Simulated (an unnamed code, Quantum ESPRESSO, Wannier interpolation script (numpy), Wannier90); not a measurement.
# Pb: intrinsic spin Hall effect, part 2 of 2

Aim: the intrinsic spin Hall conductivity of Pb and its change with filling.

Quantum ESPRESSO and Wannier90; PBEsol, plane waves, spinors with spin–orbit coupling; Wannier interpolation.

So far. Step 2 (Self-consistent run): The run, held to time reversal, converged; its Fermi energy lies at 11.06 eV on this program's zero.

## Step 7: Check of the interpolation

Level of this step: PBEsol plane-wave DFT on spinors with spin-orbit coupling, PseudoDojo norm-conserving fully relativistic potentials; Wannier interpolation (Wannier90).

Before any sum the model is held against the path.

The input, w.win:

```
(the same file with)
geninterp = true
```

Launch:

```console
$ OMP_NUM_THREADS=1 postw90.x w > geninterp.out
```

Log:

```text
[excerpt: banners, tables of k-points and intermediate centres left out]
                                    SYSTEM
                                    ------
                              Lattice Vectors (Ang)
                    a_1     0.000000   2.475020   2.475020
                    a_2     2.475020   0.000000   2.475020
                    a_3     2.475020   2.475020   0.000000
                   Unit Cell Volume:      30.32258  (Ang^3)
                        Reciprocal-Space Vectors (Ang^-1)
                    b_1    -1.269320   1.269320   1.269320
                    b_2     1.269320  -1.269320   1.269320
                    b_3     1.269320   1.269320  -1.269320
 *----------------------------------------------------------------------------*
 |   Site       Fractional Coordinate          Cartesian Coordinate (Ang)     |
 +----------------------------------------------------------------------------+
 | pb   1   0.00000   0.00000   0.00000   |    0.00000   0.00000   0.00000    |
 *----------------------------------------------------------------------------*
 *-------------------------------- POSTW90 -----------------------------------*
 |  Number of Wannier Functions               :                 8             |
 |  Number of electrons per state             :                 1             |
 |  Scissor shift applied to conduction bands :             0.000             |
 |  Number of valence bands                   :       not defined             |
 |  Fermi energy (eV)                         :             0.000             |
 |  Output verbosity (1=low, 5=high)          :                 1             |
 |  Timing Level (1=low, 5=high)              :                 1             |
 |  Optimisation (0=memory, 3=speed)          :                 3             |
[... cut ...]
 |  Global interpolation k-points defined     :                 F             |
 *----------------------------------------------------------------------------*
 *----------------------------------------------------------------------------*
 *------------------------Generic Band Interpolation--------------------------*
 |  Compute Properties at given k-points      :                 T             |
 |  Calculate band gradients                  :                 F             |
 |  Write data into a single file             :                 T             |
 *----------------------------------------------------------------------------*
 *---------------------------------- K-MESH ----------------------------------*
 +----------------------------------------------------------------------------+
 |                    Distance to Nearest-Neighbour Shells                    |
 |                    ------------------------------------                    |
 |          Shell             Distance (Ang^-1)          Multiplicity         |
 |          -----             -----------------          ------------         |
 +----------------------------------------------------------------------------+
 | The b-vectors are chosen automatically                                     |
 | The following shells are used:                       1                     |
 +----------------------------------------------------------------------------+
 |                        Shell   # Nearest-Neighbours                        |
 |                        -----   --------------------                        |
 |                          1               8                                 |
 +----------------------------------------------------------------------------+
 | Completeness relation is fully satisfied [Eq. (B1), PRB 56, 12847 (1997)]  |
 +----------------------------------------------------------------------------+
 |                  b_k Vectors (Ang^-1) and Weights (Ang^2)                  |
 |                  ----------------------------------------                  |
 |            No.         b_k(x)      b_k(y)      b_k(z)        w_b           |
 |            ---        --------------------------------     --------        |
 +----------------------------------------------------------------------------+
 |                           b_k Directions (Ang^-1)                          |
 |                           -----------------------                          |
 |            No.           x           y           z                         |
 |            ---        --------------------------------                     |
 +----------------------------------------------------------------------------+
 Reading restart information from file w.chk :
 written on   at 19:47:11 ... done
 *---------------------------------------------------------------------------*
 |                      Generic Band Interpolation routines                  |
 *---------------------------------------------------------------------------*
 |                                All done.                                  |
 *---------------------------------------------------------------------------*
 All done: postw90 exiting
```

On 1 MPI rank of Arm Neoverse V2, shared host.

Wannier model against the run's bands. The electronic bands at the labelled points (eV, zero at the Fermi level; # counts the bands kept):

```
  point     #1     #2     #3     #4    #5    #6
      Γ   5.20   5.20   8.54   8.54  8.54  8.54
halfway   1.64   1.64   3.75   3.75  4.73  4.73
      X  -2.95  -2.95   1.66   1.66  2.89  2.89
halfway  -2.87  -2.87   0.84   0.84  2.69  2.69
      U  -2.58  -2.58  -1.18  -1.18  3.17  3.17
halfway  -2.41  -2.41  -0.48  -0.48  2.23  2.23
      K  -2.58  -2.58  -1.18  -1.18  3.17  3.17
halfway   0.45   0.45   2.57   2.57  6.79  6.79
      Γ   5.20   5.20   8.54   8.54  8.54  8.54
halfway   0.48   0.48   5.52   5.52  7.41  7.41
      L  -3.82  -3.82   4.65   4.65  6.57  6.57
```

The same for DFT:

```
point     #1     #2     #3     #4    #5    #6
    Γ   5.20   5.20   8.54   8.54  8.54  8.54
    X  -3.29  -3.29   1.57   1.57  2.85  2.85
    U  -2.45  -2.45  -0.96  -0.96  3.16  3.16
    K  -2.45  -2.45  -0.96  -0.96  3.16  3.16
    Γ   5.20   5.20   8.54   8.54  8.54  8.54
    L  -4.16  -4.16   4.67   4.67  6.61  6.61
```

The first set of electronic bands as a text plot (rows in eV, shown from -3.8 to 2.2 only):

```
    2.1 |                       *                        *
    1.9 |           ***
    1.6 |      **      **                     *
    1.3 |
    1.1 |                *                 *
    0.8 |
    0.6 |                                                 *
    0.3 |        *        *                 **
    0.1 |                                **
   -0.2 |
   -0.4 |                  *    *
   -0.7 |         **             *         *
   -0.9 |                      *  *     *                  **
   -1.2 |                   ***    ***
   -1.4 |                             ** **
   -1.7 |
   -1.9 |           *
   -2.2 |                               *                    *
   -2.4 |                    ******** **
   -2.7 |            **    **        *
   -2.9 |              ****                                   *
   -3.2 |
   -3.4 |
   -3.7 |                                                      **
         Γ             X    U        K              Γ           L
```

Read from the output:

```
miss along the path near the Fermi energy, r.m.s.  : 0.1934 eV
miss along the path near the Fermi energy, largest : 0.3657 eV
```

## Step 8: Berry-phase sums

The spin Berry curvature peaks sharply where spin–orbit coupling splits states near the Fermi energy, so the sum is repeated on finer meshes, and a temperature smooths the occupation step.

A script takes Wannier90's subspace and gauge as they are, with no iterations of its own, and reads the exact spin matrices. Pairs of states closer than 0.02 eV are damped in the spin and orbital sums (the key broadening serves the optics alone). Meshes are rounded to multiples of the Wannier mesh, and the results are averaged over the point group, which imposes its zeros and equalities. 

The input, berry.in:

```
seed = w
model = wannier90
reduce_mesh = true
fermi_energy = 11.05891
temperature = 100
threads = 2
electrons = 4
meshes = 35 35 35  75 75 75  110 110 110
outer_window = -0.67 22.48
frozen_window = -0.67 12.8
broadening = 0.1
```

Launch:

```console
$ python berry.py berry.in
```

Log:

```text
Wannier interpolation of Berry-phase quantities

 bands 14, functions 8, k-points 125 (5 5 5), neighbours 8
 states in the outer window: 10 to 12; frozen: 2 to 6
 subspace: Omega_I = 13.3680 A^2 [...]; least singular value of the projections 5.93e-01; [...]; share on the trial orbitals 0.9785
 total spread 19.7880 A^2
   n      centre (A)                     spread (A^2)
   1    0.0000    0.0000    0.0000     1.6425
   2    0.0000    0.0000    0.0000     1.6425
   3    0.0000    0.0000    0.0000     2.7505
   4    0.0000    0.0000    0.0000     2.7505
   5    0.0000    0.0000    0.0000     2.7505
   6    0.0000    0.0000    0.0000     2.7505
[...]
sums are averaged over 96 operations of the point group (48 with time reversal)
 Fermi level of the model for 4 electrons at 100 K: 11.0584 eV (-1 meV from the typed one)
 model ready after 1 s

 anomalous Hall conductivity at the Fermi level (S/cm)
   mesh            T = 0: yz          zx          xy    |  T: yz          zx          xy       seconds   points summed
   35   35   35          0.0         0.0         0.0  |         0.0         0.0         0.0       2.3     42875
   75   75   75          0.0         0.0         0.0  |         0.0         0.0         0.0       0.9     15000
  110  110  110          0.0         0.0         0.0  |         0.0         0.0         0.0       2.2     41000
 mesh 35 35 35: spin Hall z:xy x:yz y:zx      35.4      35.4      35.4; orbital    1690.3    1690.3    1690.3; Nernst   0.000   0.000   0.000
 mesh 75 75 75: spin Hall z:xy x:yz y:zx      35.0      35.0      35.0; orbital    1687.8    1687.8    1687.8; Nernst   0.000   0.000   0.000
 mesh 110 110 110: spin Hall z:xy x:yz y:zx      35.0      35.0      35.0; orbital    1688.9    1688.9    1688.9; Nernst   0.000   0.000   0.000
 largest part removed by the averaging on the shifted mesh 35 35 35 (noise of model and mesh): ahc 0, shc 1, ohc 3

 at the Fermi level, T = 100 K: states below 4.000, density of states 0.479 /eV a cell
[...]
plasma energies xx yy zz (eV):    9.016    9.016    9.016
[...]
spin Hall conductivity ((hbar/e) S/cm); rows current, columns field
   x         0.0        0.0        0.0
             0.0        0.0       35.0
             0.0      -35.0        0.0
   y         0.0        0.0      -35.0
             0.0        0.0        0.0
            35.0        0.0        0.0
   z         0.0       35.0        0.0
           -35.0        0.0        0.0
             0.0        0.0        0.0
 orbital (atom-centred) Hall conductivity ((hbar/e) S/cm); rows current, columns field
   x         0.0        0.0        0.0
             0.0        0.0     1688.9
             0.0    -1688.9        0.0
   y         0.0        0.0    -1688.9
             0.0        0.0        0.0
          1688.9        0.0        0.0
   z         0.0     1688.9        0.0
         -1688.9        0.0        0.0
             0.0        0.0        0.0
[...]
done after 6 s
```

The job ended after 6.3 s (2 threads; peak memory 0.09 GiB).

The model misses the run's bands near the Fermi energy by more than 50 meV r.m.s. or 400 meV, so its sums are not taken as properties.

This step gave:

| Item | Value |
| --- | --- |
| least singular value of the projections | 0.5930 |
| miss along the path near the Fermi energy, r.m.s. | 0.1934 eV |
| miss along the path near the Fermi energy, largest | 0.3657 eV |

## Step 9: Spin Hall conductivity by postw90

postw90 gives one component by its own formula, as a check of size and sign.

The input, w.win:

```
(the same file with)
berry = true
berry_task = shc
shc_method = qiao
berry_kmesh = 45 45 45
shc_alpha = 1
shc_beta = 2
shc_gamma = 3
kubo_adpt_smr = false
kubo_smr_fixed_en_width = 0.1
fermi_energy_min = 10.0589
fermi_energy_max = 12.0589
fermi_energy_step = 0.1
```

Launch:

```console
$ OMP_NUM_THREADS=1 mpirun -n 2 postw90.x w > shc.out
```

Log:

```text
[excerpt: banners, tables of k-points and intermediate centres left out]
                                    SYSTEM
                                    ------
                              Lattice Vectors (Ang)
                    a_1     0.000000   2.475020   2.475020
                    a_2     2.475020   0.000000   2.475020
                    a_3     2.475020   2.475020   0.000000
                   Unit Cell Volume:      30.32258  (Ang^3)
                        Reciprocal-Space Vectors (Ang^-1)
                    b_1    -1.269320   1.269320   1.269320
                    b_2     1.269320  -1.269320   1.269320
                    b_3     1.269320   1.269320  -1.269320
 *----------------------------------------------------------------------------*
 |   Site       Fractional Coordinate          Cartesian Coordinate (Ang)     |
 +----------------------------------------------------------------------------+
 | pb   1   0.00000   0.00000   0.00000   |    0.00000   0.00000   0.00000    |
 *----------------------------------------------------------------------------*
 *-------------------------------- POSTW90 -----------------------------------*
 |  Number of Wannier Functions               :                 8             |
 |  Number of electrons per state             :                 1             |
 |  Scissor shift applied to conduction bands :             0.000             |
 |  Number of valence bands                   :       not defined             |
 |  Fermi energy     :      21 steps from   10.059 to   12.059 eV             |
 |  Output verbosity (1=low, 5=high)          :                 1             |
 |  Timing Level (1=low, 5=high)              :                 1             |
 |  Optimisation (0=memory, 3=speed)          :                 3             |
[... cut ...]
 +----------------------------------------------------------------------------+
 | Completeness relation is fully satisfied [Eq. (B1), PRB 56, 12847 (1997)]  |
 +----------------------------------------------------------------------------+
 |                  b_k Vectors (Ang^-1) and Weights (Ang^2)                  |
 |                  ----------------------------------------                  |
 |            No.         b_k(x)      b_k(y)      b_k(z)        w_b           |
 |            ---        --------------------------------     --------        |
 +----------------------------------------------------------------------------+
 |                           b_k Directions (Ang^-1)                          |
 |                           -----------------------                          |
 |            No.           x           y           z                         |
 |            ---        --------------------------------                     |
 +----------------------------------------------------------------------------+
 Reading restart information from file w.chk :
 written on   at 19:47:11 ... done
 Reading overlaps from w.mmn in get_AA_R
 Reading spin matrices from w.spn in get_SS_R : Created
 Reading spin matrices from w.spn in get_SHC_R : Created
 Reading overlaps from w.mmn in get_SHC_R
 Properties calculated in module  b e r r y
   * Spin Hall Conductivity
     Qiao's SHC (Phys.Rev.B 98.214402)
     Fermi energy scan
 Calculation started
 Interpolation grid: 45 45 45
 Using fixed smearing
       fixed smearing width    0.100 eV
 Output data files related to Spin Hall conductivity:
   * w-shc-fermiscan.dat
 All done: postw90 exiting
```

The job ended (2 MPI ranks).

T = 0 K, mesh [45, 45, 45]. The spin Hall conductivity, z:xy by shift of the Fermi energy, zero at the Fermi energy typed for the model:

```
shift of the Fermi energy (eV)  spin Hall conductivity, z:xy ((hbar/e) S/cm)
                        -1.000                                          -340
                        -0.900                                          -301
                        -0.800                                          -258
                        -0.700                                          -210
                        -0.600                                          -161
                        -0.500                                          -128
                        -0.400                                          -102
                        -0.300                                         -81.2
                        -0.200                                         -68.1
                        -0.100                                         -54.8
                         0.000                                         -46.7
                         0.100                                         -39.1
                         0.200                                         -33.9
                         0.300                                         -31.1
                         0.400                                         -26.6
                         0.500                                         -26.1
                         0.600                                         -25.7
                         0.700                                         -24.4
                         0.800                                         -25.5
                         0.900                                         -25.5
                         1.000                                         -25.8
```

The scan is centred on the Fermi energy typed for the model. At zero temperature and on this coarse mesh it is a rough check.

## Step 10: Results

- Hall conductivities: none obtained

What this shows: No Hall value is taken from this chain: the model missed its limits, as told above.

[Logs and program files are shortened in this print: banners, set-up blocks, solver, clock and traceback lines can be left out without a mark of their own.]

[Logs are printed without paths, hosts, clocks, repeated set-up lines and the standing remarks that a program may print on its own settings, such as how far it seeks lower states.]

[Hosts, paths, dates, database ids (printed as entryN), source tags and the programs' standing remarks are cut or masked in the printed files.]

[Where a cell is said to come from a database of computed structures, the database is the Materials Project.]

[Lattice constants of own cells that a recipe calls measured were typed without a cited source.]

[This study's Quantum ESPRESSO runs used version 7.5.]
